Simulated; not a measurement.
# The substitutional impurity Si_P in KPF6 (R-3) at charge −1, part 2 of 2

Wanted: the geometry of Si_P at charge −1 in KPF6 (R-3), and the states that it brings. We take a cell of 64 host atoms with 1 P taken out and 1 Si put in.

Plane-wave PAW DFT, PBEsol; relaxation and single points of a defect supercell at fixed charge in a uniform background.

So far: The structure; Relaxing the atoms, PBEsol.

**3. Single point**

Level of this step: plane-wave PAW DFT, PBEsol; single point of a charged defect supercell on the structure relaxed with PBEsol.

This run also reports how far each state near the gap is spread.

Input file qm1.point/input.yaml:

```yaml
crystal:
  checkpoint: "../qm1.relax.run"
  host: checkpoint
total_charge: -1
basis:
  ecutwfc: 420
  xc_grid: 2
hamiltonian:
  xc: pbesol
kpoints:
  mp_grid: { grid: [1, 1, 1], shift: [0.25, 0.25, 0.25] }
scf:
  occupations: { method: fixed }
  max_iter: 80
output:
  forces: true
  eigenvalues: true
  charged_corrections:
    epsilon: [1.88, 1.88, 1.92]
    static_epsilon: [7.64, 7.64, 5.17]
    defect_position: [0.5, 0.5, 0.5]
  eigenstates: { localisation: true }
  populations: true
  band_densities: [{ bands: [v1, v1] }, { bands: [c1, c1] }]
  write_density: true
  write_potential: true
  volumetric_format: npy
checkpoint:
  read: "../qm1.relax.run"
  write: "../qm1.point.run"
  compress: false
  write_wavefunctions: false
  write_every: 100000
```

Command:

```sh
dft run input.yaml --threads 2 --pin off --max-ram 3768MiB --backend cpu --events-out ev --progress --plain --runs-dir out
```

Numbers of over 12 decimals in the logs are rounded to 6 here.

Output:

```text
[...]
crystal.checkpoint: the structure is that of <dir>, a `relax` run, at its step 7: its result, under pbesol at a charge of -1 e; 64 atoms read, 0 with a starting moment; crystal.structure_sha256 for this input is
[...]
Crystal: 64 atoms, lattice volume = 872.245 Å³
Basis set: ecut = 420 eV, 17013 PW (Γ), exchange–correlation on 144×144×144 points (8 copies of the dense FFT grid, shifted against one another)
Bands: 288, of which v1, the nominal top of the filled ones, is band 224 counted from 1 (223 counted from 0)
Symmetry: 1 space group operations
[...]
k-points: 1
[...]
Stability of the state it starts from, as read at its close in the unpolarized treatment: not read negative (Ritz values of 1 − χ₀K, real part plus size of imaginary part, from 1.1 to 1.8, by its mixing steps under no symmetry)
[...]
SCF iter   1: F=—  HF=-56397.317904 eV  |F-HF|=—  |Δ(HF+E_count)|=         —  Δρ=4.08e-6  dr2=9.65e-8  ethr=6.79e-11  ⟨swp⟩=3.0  Hψ=701  notcnv=0
[...]
SCF iter   2: F=-56397.317904 eV  HF=-56397.317904 eV  |F-HF|=2.23e-8  |Δ(HF+E_count)|=   1.63e-8  Δρ=1.43e-6  dr2=2.08e-8  ethr=2.15e-11  ⟨swp⟩=9.0  Hψ=1657  notcnv=0
SCF 1 converged in 2 iterations: F = -56397.317904 eV  dr2 = 2.08e-8
[...]
SCF converged after 2 iterations
Free energy (F): -56397.317904 eV
[...]
Internal energy: -56397.317904 eV  (E = F + TS)
E sigma→0 (E₀):  -56397.317904 eV
Fermi energy:    1.415278 eV
[...]
--- Forces (eV/Å), atoms counted from 1 ---
  atom   1  K      0.00025130     0.00017137     0.00048002
  atom   2  P     -0.00032361    -0.00022421     0.00022704
  [... 11 atoms left out ...]
  atom  14  F     -0.00038228    -0.00044450     0.00110883
  [... 8 atoms left out ...]
  atom  23  F     -0.00057501     0.00046151     0.00077629
  [... 6 atoms left out ...]
  atom  30  F      0.00107038    -0.00079133     0.00063244
  [... 1 atom left out ...]
  atom  32  F     -0.00094836    -0.00029194    -0.00095639
  [... 4 atoms left out ...]
  atom  37  F      0.00048993     0.00034375     0.00073547
  [... 5 atoms left out ...]
  atom  43  F      0.00022391    -0.00045683    -0.00074618
  [... 8 atoms left out ...]
  atom  52  F     -0.00014964     0.00061738    -0.00072134
  [... 4 atoms left out ...]
  atom  57  K      0.00013869    -0.00006813    -0.00054579
  atom  58  Si     0.00024240     0.00017437     0.00017748
  [... 6 atoms left out ...]
  max |Σ_I F_I| component: 1.91e-5 eV/Å
[...]
F Makov-Payne    = n/a  (the rows are of the electrons' constant alone; dft place-levels tells what screens the charge)
[...]
--- Band table (eV) ---
[...]
--- Löwdin populations: 64 sites ---
  site symbol       q [e]
     0      K      8.1759
     1      P      2.6026
  [... 11 atoms left out ...]
    13      F      7.5420
  [... 8 atoms left out ...]
    22      F      7.5420
  [... 6 atoms left out ...]
    29      F      7.4569
  [... 1 atom left out ...]
    31      F      7.5420
  [... 4 atoms left out ...]
    36      F      7.5420
  [... 5 atoms left out ...]
    42      F      7.5420
  [... 8 atoms left out ...]
    51      F      7.5420
  [... 4 atoms left out ...]
    56      K      8.1759
    57     Si      2.1402
  [... 6 atoms left out ...]
  spilling = 0.008379 (of n_electrons = 448.000000)
--- Band densities, each state counted as filled ---
  window                                       electrons  max residual (eV)  cut levels
  bands: [v1, v1]                               2.000000             1.7e-9           0
  bands: [c1, c1]                               2.000000             7.9e-5           0
```

The job ended after 24 s (2 threads of Arm Neoverse V2, shared host; peak memory 1.5 GiB).

From eigenstates.tsv, first k-point; energies on the run's zero. The participation number counts the atoms that a state is spread over, of 64; bands count from 0.

```csv
spin,band,energy (eV),occupation,participation,largest share on,share
both,218,0.569,2.00,6.0,F32,0.24
both,219,0.569,2.00,6.0,F14,0.22
both,220,0.711,2.00,7.0,F14,0.15
both,221,1.263,2.00,5.7,F32,0.23
both,222,1.263,2.00,5.7,F14,0.22
both,223,1.415,2.00,6.3,F14,0.16
both,224,8.300,0.00,58.3,P10,0.03
both,225,8.882,0.00,45.2,P34,0.04
both,226,8.882,0.00,45.2,P18,0.05
both,227,9.116,0.00,31.2,P2,0.10
both,228,9.381,0.00,31.4,P26,0.08
```

Under PBEsol at one point at (¼, ¼, ¼), the highest filled state is spread over 6 of 64 atoms, and the lowest empty one, 6.88 eV above it, is spread over 58 of 64 atoms.

Löwdin populations of the atoms near the centre, and their excess over far atoms of the same element, which can also hold differences between inequivalent host sites (the log counts sites from 0):

```csv
atom,distance from the centre (Å),electrons,excess
Si58,0.00,2.140,-
F32,1.70,7.542,0.084
F23,1.71,7.542,0.084
F14,1.71,7.542,0.084
F52,1.71,7.542,0.084
F43,1.71,7.542,0.084
F37,1.71,7.542,0.084
K57,3.36,8.176,-
```

Smooth density of the highest filled band in the ac plane at fractional y = 0.500, through the centre, with atoms of F and P and Si within 0.45 Å of it.

Values in Å⁻³, 13 rows by 16 columns, each cell a mean:
```
0.00 0.00 0.00 0.00 0.00 0.00 0.00 0.00 0.00 0.00 0.00 0.00 0.00 0.00 0.00 0.00
0.00 0.00 0.00 0.00 0.00 0.00 0.00 0.00 0.00 0.00 0.00 0.00 0.00 0.00 0.00 0.00
0.00 0.00 0.00 0.00 0.00 0.00 0.00 0.00 0.00 0.00 0.00 0.00 0.00 0.00 0.00 0.00
0.00 0.00 0.00 0.00 0.00 0.00 0.00 0.00 0.00 0.01 0.02 0.00 0.00 0.00 0.00 0.00
0.00 0.00 0.00 0.00 0.00 0.00 0.00 0.00 0.00 0.08 0.10 0.03 0.00 0.00 0.00 0.00
0.00 0.00 0.00 0.00 0.00 0.00 0.00 0.00 0.00 0.01 0.09 0.03 0.00 0.00 0.00 0.00
0.00 0.00 0.00 0.00 0.00 0.01 0.00 0.00 0.00 0.00 0.00 0.00 0.00 0.00 0.00 0.00
0.00 0.00 0.00 0.00 0.02 0.13 0.04 0.01 0.00 0.00 0.00 0.00 0.00 0.00 0.00 0.00
0.00 0.00 0.00 0.00 0.01 0.04 0.11 0.01 0.00 0.00 0.00 0.00 0.00 0.00 0.00 0.00
0.00 0.00 0.00 0.00 0.00 0.01 0.01 0.00 0.00 0.00 0.00 0.00 0.00 0.00 0.00 0.00
0.00 0.00 0.00 0.00 0.00 0.00 0.00 0.00 0.00 0.00 0.00 0.00 0.00 0.00 0.00 0.00
0.00 0.00 0.00 0.00 0.00 0.00 0.00 0.00 0.00 0.00 0.00 0.00 0.00 0.00 0.00 0.00
0.00 0.00 0.00 0.00 0.00 0.00 0.00 0.00 0.00 0.00 0.00 0.00 0.00 0.00 0.00 0.00
```
Columns run along a (9.7 Å), rows up along c (9.7 Å). Atoms in or near the plane, at fractional coordinates: F at (0.12, 0.11), F at (0.12, 0.61), P at (0.00, 0.00), F at (0.37, 0.38), P at (0.00, 0.50), F at (0.37, 0.89), F at (0.63, 0.11), F at (0.63, 0.62), P at (0.50, 0.00), F at (0.88, 0.39), Si at (0.50, 0.50), F at (0.88, 0.89).

Smooth density of the lowest empty band in the ac plane at fractional y = 0.500, through the centre, with atoms of F and P and Si within 0.45 Å of it.

Ten steps, logarithmic in the rise over the least value, from '0' (0.01 × 1e-2 Å⁻³) to '9' (2.18 × 1e-2 Å⁻³), each cell a mean:
```
898533332138989964333322699
985334431585899632333216779
642234433797465312344338946
322345544553133223444434513
333455554311222233444442123
334455554432222223344444333
333345554432222111123444433
311344444322111003202343323
426863333211121036402332223
867960232110233113202222247
997421222112333310012223589
698632222123322331122224798
898532221113323321122213698
985322210011333211222116768
642123211540122101233238955
322233312540011112344446622
333344321100122223444443123
333444433222222233455554433
333344444332222223455554443
320234444332222013445554333
436853444321344277534443224
877961343323688599524433257
997421333346999854123433589
699633333358967973233334798
```
Columns run along a (9.7 Å), rows up along c (9.7 Å). Atoms in or near the plane, at fractional coordinates: F at (0.12, 0.11), F at (0.12, 0.61), P at (0.00, 0.00), F at (0.37, 0.38), P at (0.00, 0.50), F at (0.37, 0.89), F at (0.63, 0.11), F at (0.63, 0.62), P at (0.50, 0.00), F at (0.88, 0.39), Si at (0.50, 0.50), F at (0.88, 0.89).

Valence density in the ac plane at fractional y = 0.500, through the centre, with atoms of F and P and Si within 0.45 Å of it. It is the smooth field of the valence electrons, not physical close to the nuclei.

Ten steps, logarithmic in the rise over the least value, from '_' (0.0 e/Å³) to '@' (6.8 e/Å³), each cell a mean:
```
--====--..______::--++++==--====--::..____..::==++++==
====--::..____..==##%%##++======--..______::++####**++
------::______--**@@@@##++------::..____..==##@@%%**==
::::....______::++%%%%**--::::....______..--**%%##==::
______________..--====--..________________::--==--::..
________________......______________________......____
____::----::__________________..::----::______________
..::++****==::________........--**##**==..________....
--==##@@@@**::______..::::::--++%%@@%%++::____..::::--
==++##@@%%++::____..::--------++%%%%##==..____..----==
==++****++--..____..::--------==++++==::______::--====
::====--::..______..::----..::----::..______..::--==--
--====--..______..--====--::::----::..____..::==++++==
====--::..____..==**##**==------::..______::++####**++
------::______--**@@@@##==------::..____..==##@@@@**==
::::....______--**%%%%**--::::....______..--##%%##++::
______________::==++++--..________________::==++==::..
________________..::....____________________......____
____..::::..__________________..::::::..______________
..::==****==..________........--++**++--..________....
::==##@@%%++::______..::::::--++%%@@%%==..____....::::
==++##%%%%++::____..::--======**%%@@##==..____..::--==
==++****++--..____..::========++****==::______::--====
..====--::..______..--====::--====--..______..::--==--
```
Columns run along a (9.7 Å), rows up along c (9.7 Å). Atoms in or near the plane, at fractional coordinates: F at (0.12, 0.11), F at (0.12, 0.61), P at (0.00, 0.00), F at (0.37, 0.38), P at (0.00, 0.50), F at (0.37, 0.89), F at (0.63, 0.11), F at (0.63, 0.62), P at (0.50, 0.00), F at (0.88, 0.39), Si at (0.50, 0.50), F at (0.88, 0.89).

From the caveats of place-levels on the PBEsol run of this state at one point at (¼, ¼, ¼), each cut to its opening words:

- charge −1: how wide its charge is, is not read beside other atoms or cores, and a band state would take no correction
- charge −1: its alignment with the host at atomic sites is doubtful: the mean over the far sites moves by -0.1891 eV from their farther parts to their nearer, more than [...]

**4. What came out**

| Item | Value |
| --- | --- |
| charge | −1 |
| total moment | none, the run has no spin polarisation |
| energy gained in the first finished relaxation of this state as set up | 1.68 eV, from the randomly displaced start |
| largest displacement from the ideal sites | 0.21 Å |
| neighbours of Si58 | F 1.71, F 1.71, F 1.71, F 1.71, F 1.71, F 1.71 Å |
| correction by place-levels, image charge and alignment (PBEsol) | 0.29 eV |
| move of Si58 off its site | 0.00 Å |
| highest filled state at the first k-point | spread over 6 of 64 atoms |
| lowest empty state at the first k-point | 6.88 eV above it, spread over 58 of 64 atoms |

In words: At charge −1 the cell relaxes by 1.68 eV from its start (a figure that depends in part on that start) in its first finished relaxation; after the last one (PBEsol) atoms stand up to 0.21 Å from the ideal sites; at the first k-point the highest filled state is spread over 6 of 64 atoms and the lowest empty one lies 6.88 eV above it. place-levels (PBEsol) holds charge −1 at 0 μB, and puts (0/−1) at 0.70 eV above the valence top, with a gap of 7.25 eV. The energy fell by 1.676 eV from the randomly displaced start; against the sites as typed, K17 ends farthest off, by 0.21 Å, once the mean shift is taken out. Limits: one k-point off the zone centre stands for the whole zone; PBEsol makes the gap too small and tends to spread out bound carriers.

[Logs are printed without paths, hosts, clocks, repeated set-up lines and the standing remarks that a program may print on its own settings, such as how far it seeks lower states.]

[Hosts, paths, dates, database ids (printed as entryN), source tags and the programs' standing remarks are cut or masked in the printed files.]

[A defect's name tells the site on which it was built; relaxed atoms can leave that site.]

[For some hosts the program warned that the k-mesh of the response run may be too coarse for force constants and the static dielectric constant; such warnings are not shown here.]
